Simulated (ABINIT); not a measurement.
An input for ABINIT 10.8.3 (SnS2 (Berndtite-2T)):

```
acell 3*1.0 Angstrom
rprim 
  3.639000000016 -0.000000000004 0.000000000000
  -1.819500000005 3.151466444388 0.000000000000
  0.000000000000 0.000000000000 5.868000000000
ntypat 2
znucl 50 16
natom 3
typat 1 2 2
xred 
  0.000000000000 0.000000000000 0.000000000000
  0.333333333333 0.666666666667 0.250000000000
  0.666666666667 0.333333333333 0.750000000000
pp_dirpath "pseudos"
pseudos "Sn.upf, S.upf"
ecut 38
ngkpt 6 6 4
nshiftk 1
shiftk 0 0 0
kptopt 1
chksymbreak 0
nband 22
occopt 1
tolvrs 1e-10
nstep 60
prtwf 0
optforces 0
optstress 0
indata_prefix "in"
outdata_prefix "out"
tmpdata_prefix "tmp"
```

The database entry behind the starting cell differs from later determinations by our own check (c about 0.5 % short), so it need not match the best structure at ambient conditions.

```sh
OMP_NUM_THREADS=1 mpirun -n 4 abinit run.abi > log
```

**Question.** Estimate wall time and host memory on 4 MPI ranks of Intel Xeon 6975P-C (Granite Rapids), shared host.

It took 36 s; on shared hardware allow 18 s to 71 s. Peak host memory was 0.39 GiB.

[Paths, hosts, dates, memory and timing lines, banners, echoed tables and standing remarks are left out of the program output.]

[Logs are printed without paths, hosts, clocks, repeated set-up lines and the standing remarks that a program may print on its own settings, such as how far it seeks lower states.]

[Runs of the session that timed out or met a known fault of the program may be left out.]

[Hosts, paths, dates, database ids (printed as entryN), source tags and the programs' standing remarks are cut or masked in the printed files.]

[G0W0 gaps are taken among the corrected bands and points alone; a level outside them can change the order at an edge.]

[Where the unnamed code stands beside ABINIT at settings called matched, ABINIT's density can come from a denser mesh and the files from another edition; pairs whose starting gaps differed by over 0.03 eV were left out, so agreement reads better than it is.]
